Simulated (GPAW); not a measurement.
# BaS (Fm-3m): one start, several treatments of the self-energy

How much does the gap of BaS (Fm-3m) depend on the approximation to the self-energy?

Calculated with GPAW 26.7.0; PBE and many-body steps on it, plane waves.

Most raw output is cut from this account.

### 1. Starting point

It takes space group Fm-3m (No. 225, cubic). Conventional cell: a = 6.387 Å, b = 6.387 Å, c = 6.387 Å, α = 90.00°, β = 90.00°, γ = 90.00°. Ba has 6 S at 3.19 Å nearest. S has 6 Ba at 3.19 Å nearest. Farther neighbours and most contacts between anions are not listed.

Coordinates:

```xyz
2
Lattice="0.0000 3.1938 3.1937 3.1937 0.0000 3.1937 3.1937 3.1938 0.0000" Properties=species:S:1:pos:R:3 pbc="T T T"
Ba    0.0000    0.0000    0.0000
S     3.1937    3.1937    3.1937
```

The cell and positions come from the Crystallography Open Database and are kept as given unless a step says otherwise. Spin-orbit coupling is left out unless a step names it.

### 2. Empty states on the mesh, 4×4×4 mesh, 281 bands

This step: GPAW 26.7.0; DFT, PBE, plane waves, PAW.

The sums over transitions need many empty states on a uniform mesh; this step solves for them.

Input file run.py:

```python
import json
import numpy as np
from gpaw.mpi import world
from gpaw import GPAW

calc = GPAW('gs.gpw').fixed_density(kpts={'size': (4, 4, 4), 'gamma': True},
    parallel={'domain': 1, 'band': 1},
    txt='nscf.txt')
calc.diagonalize_full_hamiltonian(nbands=281)
calc.write('full.gpw', mode='all')
res = {}
kpts = calc.get_ibz_k_points()
res['kpts'] = kpts
res['eigenvalues'] = [calc.get_eigenvalues(kpt=k) for k in range(len(kpts))]
res['n_electrons'] = calc.get_number_of_electrons()

if world.rank == 0:
    with open('result.json', 'w') as f:
        json.dump(res, f, default=lambda x: x.tolist())
```

Started as:

```console
$ mpirun -n 4 gpaw python run.py
```

The job ended after 12 s (4 MPI ranks of Intel Xeon Platinum 8259CL at 2.50GHz (Skylake/Cascade Lake), shared host; peak memory 1.3 GiB).

This step gave:

```
gap                                                           : 2.132 eV
k of the valence top                                          : 0, 0, 0
k of the conduction bottom                                    : 0.5, 0.5, 0
least direct gap                                              : 2.262 eV
k points computed                                             : 8
lowest point of the top converged band, above the valence top : 140.0624 eV
```

On this mesh the gap is 2.132 eV.

### 3. G0W0, Godby-Needs plasmon pole

Now the one-shot GW correction: screening in the RPA, then the self-energy of the levels asked for.

This step: G0W0 with a vertex from the rALDA kernel on PBE, plane waves, PAW.

Input file run.py:

```python
import json
import numpy as np
from gpaw.mpi import world
from gpaw.response.g0w0 import G0W0

gw = G0W0('full.gpw',
    filename='gw',
    kpts=[0, 5],
    bands=(6, 10),
    ecut=150,
    nbands=271,
    integrate_gamma='WS',
    ppa=True,
    xc='rALDA',
    fxc_mode=None,
    fxc_modes=['GWP', 'GWS', 'GWG'],
    do_GW_too=True)
gw.calculate()
res = {mode: {k: v for k, v in r.items() if k != 'sigma_eskwn'}
       for mode, r in gw.all_results.items()}

if world.rank == 0:
    with open('result.json', 'w') as f:
        json.dump(res, f, default=lambda x: x.tolist())
```

Started as:

```console
$ mpirun -n 4 gpaw python run.py
```

Elapsed: 15 min, on 4 MPI ranks; peak memory 5.2 GiB; 61 min of CPU time.

This step gave:

```
gap with the vertex in the polarisability    : 3.298 eV
gap with the vertex in the self-energy       : 3.644 eV
gap with the vertex in both                  : 3.510 eV
G0W0 gap on the points computed              : 3.452 eV
least direct G0W0 gap on the computed points : 3.603 eV
Z at the valence top                         : 0.7832
Z at the conduction bottom                   : 0.8326
starting gap on the mesh                     : 2.132 eV
k of the valence top                         : 0, 0, 0
k of the conduction bottom                   : 0.5, 0.5, 0
```

The gap on the mesh goes from 2.13 eV to 3.45 eV, a correction of +1.32 eV.

### 4. G0W0 with rALDA vertex

run.py: that of step 3 with these lines changed.

```diff
@@ -9,4 +9,4 @@
     bands=(6, 10),
-    ecut=150,
-    nbands=271,
+    ecut=90,
+    nbands=126,
     integrate_gamma='WS',
@@ -14,5 +14,3 @@
     xc='rALDA',
-    fxc_mode=None,
-    fxc_modes=['GWP', 'GWS', 'GWG'],
-    do_GW_too=True)
+    fxc_mode='GWG')
 gw.calculate()
```

Started as:

```console
$ mpirun -n 4 gpaw python run.py
```

It took 2.6 min on 4 MPI ranks; peak memory 3.1 GiB; 10 min of CPU time.

This step gave:

```
quasiparticle gap on the points computed              : 3.449 eV
least direct quasiparticle gap on the computed points : 3.596 eV
Z at the valence top                                  : 0.7905
Z at the conduction bottom                            : 0.8451
starting gap on the mesh                              : 2.132 eV
k of the valence top                                  : 0, 0, 0
k of the conduction bottom                            : 0.5, 0.5, 0
```

Against G0W0 in GPAW (4×4×4 mesh, 271 bands, screening to 150 eV, Godby-Needs plasmon pole), the gap moves by −0.004 eV.

### 5. Side by side

Times are wall times on 4 MPI ranks of Intel Xeon Platinum 8259CL at 2.50GHz (Skylake/Cascade Lake), shared host, good to a factor of about two.

```csv
run,mesh,bands,screening cutoff (eV),DFT gap (eV),gap on the mesh (eV),direct (eV),time
"G0W0, Godby-Needs plasmon pole",4×4×4,271,150,2.132,3.452,3.603,15 min
G0W0 with rALDA vertex,4×4×4,126,90,2.132,3.449,3.596,2.6 min
```

### 6. Results

```
G0W0, Godby-Needs plasmon pole : 3.452 eV
G0W0 with rALDA vertex         : 3.449 eV
known limits                   : not at the basis limit; no spin-orbit coupling
```

In words: G0W0 with rALDA vertex: −0.004 eV against G0W0, Godby-Needs plasmon pole, at other bands or cutoff, so not like for like. With the rALDA kernel as a vertex the gap is 3.30 eV (in the polarisability), 3.64 eV (in the self-energy) and 3.51 eV (in both), against 3.45 eV without. Bands and cutoff are finite, so the gap is not at the basis limit. The miss can reach some tenths of an eV and take either sign; the mesh is an error of its own. These stock PAW sets were not made for GW. In the G0W0 runs levels were corrected at 2 k points alone, so a gap called «on the mesh» is the least over those, and an edge elsewhere would be missed. The many-body steps are scalar-relativistic: spin-orbit coupling is not in them.

[Paths, hosts, dates, memory and timing lines, banners, echoed tables and standing remarks are left out of the program output.]

[Logs are printed without paths, hosts, clocks, repeated set-up lines and the standing remarks that a program may print on its own settings, such as how far it seeks lower states.]

[Runs of the session that timed out or met a known fault of the program may be left out.]

[Hosts, paths, dates, database ids (printed as entryN), source tags and the programs' standing remarks are cut or masked in the printed files.]
